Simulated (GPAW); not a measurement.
## A GW chain in GPAW: ZrSe2 (P-3m1)

How does a plane-wave GW calculation on ZrSe2 (P-3m1) run from the first input to the gap?

Main program and level: GPAW 26.7.0; LDA and many-body steps on it, plane waves.

The database entry behind the starting cell differs from later determinations by our own check (c about 0.8 % long), so it need not match the best structure at ambient conditions.

## 1. Set-up

Symmetry: P-3m1, No. 164, trigonal system. The conventional cell has a = 3.798 Å, b = 3.798 Å, c = 6.192 Å, α = 90.00°, β = 90.00°, γ = 120.00°. Nearest to Zr lie 6 Se at 2.68 Å. Nearest to Se lie 3 Zr at 2.68 Å. Farther neighbours and most contacts between anions are not listed.

Coordinates:

```cif
data_structure
_symmetry_space_group_name_H-M 'P-3m1'
_symmetry_Int_Tables_number 164
_cell_length_a 3.7980
_cell_length_b 3.7980
_cell_length_c 6.1920
_cell_angle_alpha 90.000
_cell_angle_beta 90.000
_cell_angle_gamma 120.000
_cell_volume 77.35
loop_
_atom_site_label
_atom_site_type_symbol
_atom_site_symmetry_multiplicity
_atom_site_Wyckoff_symbol
_atom_site_fract_x
_atom_site_fract_y
_atom_site_fract_z
_atom_site_occupancy
Zr1 Zr 1 a 0.00000 0.00000 0.00000 1
Se1 Se 2 d 0.33333 0.66667 0.25000 1
```

The cell and positions come from the Crystallography Open Database and are kept as given unless a step says otherwise.

## 2. Ground state

This step: GPAW 26.7.0; DFT, LDA, plane waves, PAW.

The ground-state density comes first.

run.py

```python
import json
import numpy as np
from gpaw.mpi import world
from ase import Atoms
from gpaw import GPAW, PW, FermiDirac

atoms = Atoms(['Zr', 'Se', 'Se'],
    cell=[[3.7980000000, 0.0000000000, 0.0000000000],
      [-1.8990000000, 3.2891644836, 0.0000000000],
      [0.0000000000, 0.0000000000, 6.1920000000]],
    scaled_positions=[[0.0000000000, 0.0000000000, 0.0000000000],
      [0.3333333333, 0.6666666667, 0.2500000000],
      [0.6666666667, 0.3333333333, 0.7500000000]],
    pbc=(True, True, True))
calc = GPAW(mode=PW(450),
    xc='LDA',
    kpts={'size': (6, 6, 4), 'gamma': True},
    occupations=FermiDirac(0.001),
    nbands=-7,
    convergence={'density': 1e-6, 'bands': -3},
    maxiter=100,
    txt='gs.txt')
atoms.calc = calc
res = {'energy': atoms.get_potential_energy()}
kpts = calc.get_ibz_k_points()
res['kpts'] = kpts
res['eigenvalues'] = [calc.get_eigenvalues(kpt=k) for k in range(len(kpts))]
res['n_electrons'] = calc.get_number_of_electrons()
calc.write('gs.gpw')

if world.rank == 0:
    with open('result.json', 'w') as f:
        json.dump(res, f, default=lambda x: x.tolist())
```

The run is started by

```console
$ mpirun -n 4 gpaw python run.py
```

Numbers of over 12 decimals in the logs are rounded to 6 here.

The program printed:

```text
__  _  _
 | _ |_)|_||  |
 |__||  | ||/\| - 26.7.0

Input parameters:
  mode=PW(ecut=450.000000),
  convergence={'density': 1e-06, 'bands': -3},
  kpts=MonkhorstPack(size=(6, 6, 4), gamma=True),
  maxiter=100,
  nbands=-7,
  occupations=Occupations(name='fermi-dirac', width=0.001, fixmagmom=False),
  xc=XC(name='LDA')
  [... matrices ...]
Diagonalizing LCAO Hamiltonian
Converting LCAO to pw mode

            Se

        Se

       Zr

Atoms  # Å, Bohr magnetons
|   | symbol |         x |        y |        z |    initial magnetic moments |
| 0 |     Zr |  0.000000 | 0.000000 | 0.000000 | ( 0.0000,  0.0000,  0.0000) |
| 1 |     Se | -0.000000 | 2.192776 | 1.548000 | ( 0.0000,  0.0000,  0.0000) |
| 2 |     Se |  1.899000 | 1.096388 | 4.644000 | ( 0.0000,  0.0000,  0.0000) |

Unit cell  # Å
| periodic |         x |        y |        z |  lengths |     angles |
|      yes |  3.798000 | 0.000000 | 0.000000 | 3.798000 |  90.000000 |
|      yes | -1.899000 | 3.289164 | 0.000000 | 3.798000 |  90.000000 |
|      yes |  0.000000 | 0.000000 | 6.192000 | 6.192000 | 120.000000 |

Number of symmetries: 12
Symmetry operations  # r_c * U_cc + t_c -> r_c
|    | kind |            matrix            |
|  0 |  σ   |  1, 1, 0,  0,-1, 0,  0, 0, 1 |
|  1 |  S6  |  1, 1, 0, -1, 0, 0,  0, 0,-1 |
|  2 |  E   |  1, 0, 0,  0, 1, 0,  0, 0, 1 |
|  3 |  C2  |  1, 0, 0, -1,-1, 0,  0, 0,-1 |
|  4 |  C2  |  0, 1, 0,  1, 0, 0,  0, 0,-1 |
|  5 |  C3  |  0, 1, 0, -1,-1, 0,  0, 0, 1 |
|  6 |  S6  |  0,-1, 0,  1, 1, 0,  0, 0,-1 |
|  7 |  σ   |  0,-1, 0, -1, 0, 0,  0, 0, 1 |
|  8 |  σ   | -1, 0, 0,  1, 1, 0,  0, 0, 1 |
|  9 |  i   | -1, 0, 0,  0,-1, 0,  0, 0,-1 |
| 10 |  C3  | -1,-1, 0,  1, 0, 0,  0, 0, 1 |
| 11 |  C2  | -1,-1, 0,  0, 1, 0,  0, 0,-1 |

BZ-sampling:
  Number of BZ points: 144
  Number of IBZ points: 24

  Monkhorst-Pack size: [6, 6, 4]
  Monkhorst-Pack shift: [0.083333, 0.083333, 0.125]

K-points  # in reciprocal-cell coordinates
|     |                                coordinates |     weight |
|   0 | (  0.00000000,   0.00000000,   0.00000000) | 0.00694444 |
|   1 | (  0.00000000,   0.00000000,   0.25000000) | 0.01388889 |
|   2 | (  0.00000000,   0.00000000,   0.50000000) | 0.00694444 |
|   3 | (  0.16666667,   0.00000000,  -0.25000000) | 0.04166667 |
|   4 | (  0.16666667,   0.00000000,   0.00000000) | 0.04166667 |
|   5 | (  0.16666667,   0.00000000,   0.25000000) | 0.04166667 |
|   6 | (  0.16666667,   0.00000000,   0.50000000) | 0.04166667 |
|   7 | (  0.33333333,  -0.16666667,   0.00000000) | 0.04166667 |
|   8 | (  0.33333333,  -0.16666667,   0.25000000) | 0.08333333 |
|   9 | (  0.33333333,  -0.16666667,   0.50000000) | 0.04166667 |
| ... |                                            |            |
|  23 | (  0.50000000,   0.50000000,   0.50000000) | 0.02083333 |

Plane wave coefficients: 1713
Cutoff: 450.000000 eV

Spin-components: 1 (collinear spins)
Bands:           19
Projectors:      16
Spin-degeneracy: 2
Datatype:        complex128

  Storage: CPU
  Wave functions: 12_498_048 bytes (3_124_512 per core)
  Projectors: 15_129_216 bytes (3_782_304 per core)
  [... matrices ...]
Parallelization:
  kpt:    4
  domain: 1
  band:   1

Density:
  Valence electrons: 24.0
  Components: 1
  Grid points: [20 20 32]
  Charge: 0.0  # |e|

Potential:
  Grid points: [20 20 32]

species:
  Zr:
    name:    Zirconium
    Z:       40.0
    valence: 12
    core:    28
    charge:  0.0  # [|e|]
    compensation charges:
      type: gauss
      rc: 0.40  # [Å]
      lmax: 2
    cutoffs:
      filter: 2.39  # [Å]
      core: 1.59  # [Å]
    projectors
    | kind |    occ | energy [eV] | rcut [Å] |
    |   4s |  2.000 |     -54.491 |    1.323 |
    |   5s |  2.000 |      -4.587 |    1.323 |
    |   4p |  6.000 |     -32.510 |    1.334 |
    |   5p |  0.000 |      -1.548 |    1.334 |
    |   4d |  2.000 |      -3.736 |    1.244 |
    |    d |        |      23.475 |    1.244 |

    Using partial waves for Zr as LCAO basis

  Se:
    name:    Selenium
    Z:       34.0
    valence: 6
    core:    28
    charge:  0.0  # [|e|]
    compensation charges:
      type: gauss
      rc: 0.27  # [Å]
      lmax: 2
    cutoffs:
      filter: 1.77  # [Å]
      core: 2.67  # [Å]
    projectors
    | kind |    occ | energy [eV] | rcut [Å] |
    |   4s |  2.000 |     -17.472 |    0.847 |
    |   4p |  4.000 |      -6.656 |    1.005 |
    |    s |        |       9.739 |    0.847 |
    |    p |        |      20.555 |    1.005 |
    |    d |        |       0.000 |    0.847 |

    Using partial waves for Se as LCAO basis

Reference energy: -229820.909977  # eV

eigensolver:
  PPCG
  Converge bands: -3
  niter=2

density mixing:
  MSR1-Mixer
  Pratt-step length: 0.05
  Maximum mixing coefficient: 0.75
  Old densities: 10
  SVD Regularization: 0.005
  Good broyden scale: 1.0
  Trust region scale: 1.0
  Backstep threshold: 4.0
  History deletion threshold: 6.0
  Fourier metric: weight=20.0, sigma=0.015

occupation numbers:
  Fermi-Dirac:
    width: 0.0010  # eV

poisson solver:
  ecut: 3600.000000  # eV

xc functional:
  name: None

Initialization done in: 1.029 s

convergence criteria:
- Maximum integral of absolute [dens]ity change: 1e-06 electrons / valence electron
- Maximum [total energy] change in last 3 cyles: 0.0005 eV / valence electron
- Maximum integral of absolute [eigenst]ate change: 4e-08 eV^2 / valence electron
maximum number of iterations: 100

SCF iterations
|iter     |     time |      energy | eigst |  dens |
|iter:   1|  |  -20.949533 | +0.55 |       |
|iter:   2|  |  -20.843323 | -1.36 | -1.10 |
|iter:   3|  |  -20.488088 | -1.08 | -1.15 |
|iter:   4|  |  -20.478398 | -1.70 | -1.63 |
|iter:   5|  |  -20.473296 | -2.25 | -1.93 |
|iter:   6|  |  -20.470705c| -3.17 | -2.15 |
|iter:   7|  |  -20.470712c| -4.81 | -3.33 |
|iter:   8|  |  -20.470713c| -6.06 | -3.78 |
|iter:   9|  |  -20.470713c| -7.09 | -4.48 |
|iter:  10|  |  -20.470713c| -7.50c| -5.15 |
|iter:  11|  |  -20.470713c| -7.91c| -5.65 |
|iter:  12|  |  -20.470713c| -8.26c| -6.26c|

Converged in 12 steps
SCF loop duration: 2.881 s (0.240 s/step)
Energy contributions relative to reference atoms: (reference = -229820.909977)
  [... matrices ...]
Energy contributions:
  Kinetic:          20.266871
  Coulomb:         -22.925396
  Zero:              0.211385
  External:          0.000000
  Xc:              -18.023574
  Entropy:          -0.000000
  Spinorbit:         0.000000
  ----------------------------
  Free energy:     -20.470713
  Extrapolated:    -20.470713

dipole moment: (-6.940873, -12.021944, -22.631851)  # |e|*Ang

Fermi level: 5.534
Eigenvalues  # (at kpt = [0.000, 0.000, 0.000])
| band index |      eig [eV] | occ [0-2] |
|          0 |       -43.997 |     2.000 |
|        ... |               |           |
|          4 |        -7.903 |     2.000 |
|          5 |        -6.645 |     2.000 |
|          6 |         0.633 |     2.000 |
|          7 |         2.622 |     2.000 |
|          8 |         2.622 |     2.000 |
|          9 |         5.303 |     2.000 |
|         10 |         5.303 |     2.000 |
|         11 |         5.353 |     2.000 |
|         12 |         6.321 |     0.000 |
|         13 |         6.321 |     0.000 |
|         14 |         6.836 |     0.000 |
|         15 |         9.670 |     0.000 |
|         16 |         9.670 |     0.000 |
|         17 |         9.830 |     0.000 |
|         18 |        10.301 |     0.000 |

Gap: 0.286 eV
Transition (v -> c):
  (s=0, k=0, n=11, [0.00, 0.00, 0.00]) -> (s=0, k=23, n=12, [0.50, 0.50, 0.50])
Direct/indirect transitions are different
Direct gap: 0.968 eV
Transition at: (s=0, k=0, n=11, [0.00, 0.00, 0.00])
# Writing to gs.gpw (mode='')
  [... matrices ...]
```

It took 5.7 s on 4 MPI ranks of Arm Neoverse V1, shared host; peak memory 0.65 GiB.

Numbers from this step:

```yaml
total_energy: -20.47 eV
gap: 0.2860 eV
k_of_the_valence_top: 0, 0, 0
k_of_the_conduction_bottom: 0.5, 0.5, 0.5
least_direct_gap: 0.9678 eV
```

The gap is indirect, with the least direct gap 0.68 eV higher.

## 3. Bands along the symmetry lines

Levels along a band path, at the cheap level, show where the edges lie and whether the meshes to come will hold them.

run.py

```python
import json
import numpy as np
from gpaw.mpi import world
from gpaw import GPAW

path = [[0.000000, 0.000000, 0.000000],
    [0.062500, 0.000000, 0.000000],
    [0.125000, 0.000000, 0.000000],
    [0.187500, 0.000000, 0.000000],
    [0.250000, 0.000000, 0.000000],
    [0.312500, 0.000000, 0.000000],
    [0.375000, 0.000000, 0.000000],
    [0.437500, 0.000000, 0.000000],
    [0.500000, 0.000000, 0.000000],
    [0.479167, 0.041667, 0.000000],
    [0.458333, 0.083333, 0.000000],
    [0.437500, 0.125000, 0.000000],
    [0.416667, 0.166667, 0.000000],
    [0.395833, 0.208333, 0.000000],
    [0.375000, 0.250000, 0.000000],
    [0.354167, 0.291667, 0.000000],
    [0.333333, 0.333333, 0.000000],
    [0.291667, 0.291667, 0.000000],
    [0.250000, 0.250000, 0.000000],
    [0.208333, 0.208333, 0.000000],
    [0.166667, 0.166667, 0.000000],
    [0.125000, 0.125000, 0.000000],
    [0.083333, 0.083333, 0.000000],
    [0.041667, 0.041667, 0.000000],
    [0.000000, 0.000000, 0.000000],
    [0.000000, 0.000000, 0.062500],
    [0.000000, 0.000000, 0.125000],
    [0.000000, 0.000000, 0.187500],
    [0.000000, 0.000000, 0.250000],
    [0.000000, 0.000000, 0.312500],
    [0.000000, 0.000000, 0.375000],
    [0.000000, 0.000000, 0.437500],
    [0.000000, 0.000000, 0.500000],
    [0.062500, 0.000000, 0.500000],
    [0.125000, 0.000000, 0.500000],
    [0.187500, 0.000000, 0.500000],
    [0.250000, 0.000000, 0.500000],
    [0.312500, 0.000000, 0.500000],
    [0.375000, 0.000000, 0.500000],
    [0.437500, 0.000000, 0.500000],
    [0.500000, 0.000000, 0.500000],
    [0.479167, 0.041667, 0.500000],
    [0.458333, 0.083333, 0.500000],
    [0.437500, 0.125000, 0.500000],
    [0.416667, 0.166667, 0.500000],
    [0.395833, 0.208333, 0.500000],
    [0.375000, 0.250000, 0.500000],
    [0.354167, 0.291667, 0.500000],
    [0.333333, 0.333333, 0.500000],
    [0.291667, 0.291667, 0.500000],
    [0.250000, 0.250000, 0.500000],
    [0.208333, 0.208333, 0.500000],
    [0.166667, 0.166667, 0.500000],
    [0.125000, 0.125000, 0.500000],
    [0.083333, 0.083333, 0.500000],
    [0.041667, 0.041667, 0.500000],
    [0.000000, 0.000000, 0.500000],
    [0.500000, 0.000000, 0.500000],
    [0.500000, 0.000000, 0.437500],
    [0.500000, 0.000000, 0.375000],
    [0.500000, 0.000000, 0.312500],
    [0.500000, 0.000000, 0.250000],
    [0.500000, 0.000000, 0.187500],
    [0.500000, 0.000000, 0.125000],
    [0.500000, 0.000000, 0.062500],
    [0.500000, 0.000000, 0.000000],
    [0.333333, 0.333333, 0.500000],
    [0.333333, 0.333333, 0.437500],
    [0.333333, 0.333333, 0.375000],
    [0.333333, 0.333333, 0.312500],
    [0.333333, 0.333333, 0.250000],
    [0.333333, 0.333333, 0.187500],
    [0.333333, 0.333333, 0.125000],
    [0.333333, 0.333333, 0.062500],
    [0.333333, 0.333333, 0.000000]]
calc = GPAW('gs.gpw').fixed_density(kpts=path,
    symmetry='off',
    nbands=22,
    convergence={'bands': 18},
    txt='bands.txt')
res = {}
kpts = calc.get_ibz_k_points()
res['kpts'] = kpts
res['eigenvalues'] = [calc.get_eigenvalues(kpt=k) for k in range(len(kpts))]
res['n_electrons'] = calc.get_number_of_electrons()

if world.rank == 0:
    with open('result.json', 'w') as f:
        json.dump(res, f, default=lambda x: x.tolist())
```

The run is started by

```console
$ mpirun -n 4 gpaw python run.py
```

The program printed:

```text
Diagonalizing LCAO Hamiltonian
Converting LCAO to pw mode
convergence criteria:
- Maximum integral of absolute [eigenst]ate change: 4e-08 eV^2 / valence electron
maximum number of iterations: 100

SCF iterations
|iter     |     time |      energy | eigst |  dens |
|iter:   1|  |             | +0.82 |       |
|iter:   2|  |             | -0.97 |       |
|iter:   3|  |             | -2.07 |       |
[...]
|iter:   7|  |             | -6.35 |       |
|iter:   8|  |             | -7.29 |       |
|iter:   9|  |             | -7.70c|       |
SCF steps: 9
  __  _  _
 | _ |_)|_||  |
 |__||  | ||/\| - 26.7.0

Input parameters:
  mode=PW(ecut=450.000000),
  convergence={'bands': 18},
  gpts=array([20, 20, 32]),
  kpts=KPoints(kpts=array([[0.      , 0.      , 0.      ],
         [0.0625  , 0.      , 0.      ],
         [0.125   , 0.      , 0.      ],
         [0.1875  , 0.      , 0.      ],
[...]
[0.479167, 0.041667, 0.      ],
         [0.458333, 0.083333, 0.      ],
[...]
[0.416667, 0.166667, 0.      ],
[...]
[0.5     , 0.      , 0.0625  ],
         [0.5     , 0.      , 0.      ],
[...]
[0.333333, 0.333333, 0.125   ],
         [0.333333, 0.333333, 0.0625  ],
         [0.333333, 0.333333, 0.      ]])),
  maxiter=100,
  nbands=22,
  occupations=Occupations(name='fermi-dirac', width=0.001, fixmagmom=False),
  parallel={},
  symmetry=Symmetry(point_group=False, time_reversal=False),
  xc=XC(name='LDA')
```

The job ended after 9.7 s (4 MPI ranks; peak memory 0.74 GiB).

Numbers from this step:

* gap: 0.2790 eV
* k of the valence top: 0.0625, 0, 0
* k of the conduction bottom: 0.5, 0, 0.5
* least direct gap: 0.9678 eV

The gap is 0.279 eV, −0.007 eV from the run before at this level.

The electronic bands at the labelled points (eV, zero at the top of the highest filled band):

```csv
point,band 9,band 10,band 11,band 12,band 13,band 14,band 15,band 16
Γ,-2.74,-0.06,-0.06,-0.01,0.96,0.96,1.48,4.31
halfway,-2.75,-2.51,-1.13,-0.65,0.78,2.03,2.20,4.16
M,-2.70,-2.51,-2.16,-1.37,0.48,2.42,2.75,4.76
halfway,-2.60,-2.43,-2.40,-1.83,1.28,2.42,2.56,4.15
K,-3.58,-2.33,-2.33,-1.75,1.59,2.52,2.52,4.01
halfway,-3.12,-2.41,-1.83,-0.75,1.17,1.94,2.49,3.64
Γ,-2.74,-0.06,-0.06,-0.01,0.96,0.96,1.48,4.31
halfway,-2.71,-1.05,-0.14,-0.14,0.95,0.95,1.76,4.50
A,-2.69,-2.13,-0.22,-0.22,0.93,0.93,1.86,4.71
halfway,-2.54,-2.30,-1.10,-1.02,0.73,2.10,2.60,3.62
L,-2.69,-2.54,-1.06,-0.98,0.28,2.42,2.73,4.46
halfway,-2.62,-2.58,-1.95,-1.36,0.97,2.39,2.46,4.17
H,-3.40,-2.39,-2.01,-2.01,1.65,2.11,2.11,4.84
halfway,-2.58,-2.06,-1.88,-0.99,1.37,1.58,2.78,3.81
A,-2.69,-2.13,-0.22,-0.22,0.93,0.93,1.86,4.71
jump to L,-2.69,-2.54,-1.06,-0.98,0.28,2.42,2.73,4.46
halfway,-2.61,-2.56,-1.55,-1.21,0.42,2.42,2.74,4.73
M,-2.70,-2.51,-2.16,-1.37,0.48,2.42,2.75,4.76
jump to H,-3.40,-2.39,-2.01,-2.01,1.65,2.11,2.11,4.84
halfway,-3.63,-2.16,-2.16,-2.04,1.62,2.29,2.29,4.41
K,-3.58,-2.33,-2.33,-1.75,1.59,2.52,2.52,4.01
```

## 4. Empty states on the mesh, 6×6×4 mesh, 185 bands

The sums over transitions need many empty states on a uniform mesh; this step solves for them.

run.py

```python
import json
import numpy as np
from gpaw.mpi import world
from gpaw import GPAW

calc = GPAW('gs.gpw').fixed_density(kpts={'size': (6, 6, 4), 'gamma': True},
    parallel={'domain': 1, 'band': 1},
    txt='nscf.txt')
calc.diagonalize_full_hamiltonian(nbands=185)
calc.write('full.gpw', mode='all')
res = {}
kpts = calc.get_ibz_k_points()
res['kpts'] = kpts
res['eigenvalues'] = [calc.get_eigenvalues(kpt=k) for k in range(len(kpts))]
res['n_electrons'] = calc.get_number_of_electrons()

if world.rank == 0:
    with open('result.json', 'w') as f:
        json.dump(res, f, default=lambda x: x.tolist())
```

The run is started by

```console
$ mpirun -n 4 gpaw python run.py
```

The program printed:

```text
Diagonalizing LCAO Hamiltonian
Converting LCAO to pw mode
convergence criteria:
- Maximum integral of absolute [eigenst]ate change: 4e-08 eV^2 / valence electron
maximum number of iterations: 100

SCF iterations
|iter     |     time |      energy | eigst |  dens |
|iter:   1|  |             | +0.67 |       |
|iter:   2|  |             | -1.17 |       |
|iter:   3|  |             | -2.09 |       |
[...]
|iter:   8|  |             | -6.81 |       |
|iter:   9|  |             | -7.34 |       |
|iter:  10|  |             | -7.74c|       |
SCF steps: 10
  __  _  _
 | _ |_)|_||  |
 |__||  | ||/\| - 26.7.0

Input parameters:
  mode=PW(ecut=450.000000),
  convergence={'density': 1e-06, 'bands': -3},
  gpts=array([20, 20, 32]),
  kpts=MonkhorstPack(size=(6, 6, 4), gamma=True),
  maxiter=100,
  nbands=19,
  occupations=Occupations(name='fermi-dirac', width=0.001, fixmagmom=False),
  parallel={'domain': 1, 'band': 1},
  xc=XC(name='LDA')
Matrix size: 1713x1713
# Writing to full.gpw (mode='all')
  [... matrices ...]

timing:  # [seconds]
  Total: 28.075  # ━━━━━━━━━━━━━━━━━━━━━━━━━━━━━━━━━━━━━━━━━━━━━━━━━━━━━━━━━━
```

It took 33 s on 4 MPI ranks; peak memory 1.6 GiB.

Numbers from this step:

```yaml
gap: 0.2860 eV
k_of_the_valence_top: 0, 0, 0
k_of_the_conduction_bottom: 0.5, 0.5, 0.5
least_direct_gap: 0.9678 eV
k_points_computed: 24
lowest_point_of_the_top_converged_band_above_the_valence_top: 87.7957 eV
```

On this mesh the gap is 0.286 eV.

(Continued in part 2 of 2.)

[Paths, hosts, dates, memory and timing lines, banners, echoed tables and standing remarks are left out of the program output.]

[Logs are printed without paths, hosts, clocks, repeated set-up lines and the standing remarks that a program may print on its own settings, such as how far it seeks lower states.]

[Runs of the session that timed out or met a known fault of the program may be left out.]

[Hosts, paths, dates, database ids (printed as entryN), source tags and the programs' standing remarks are cut or masked in the printed files.]
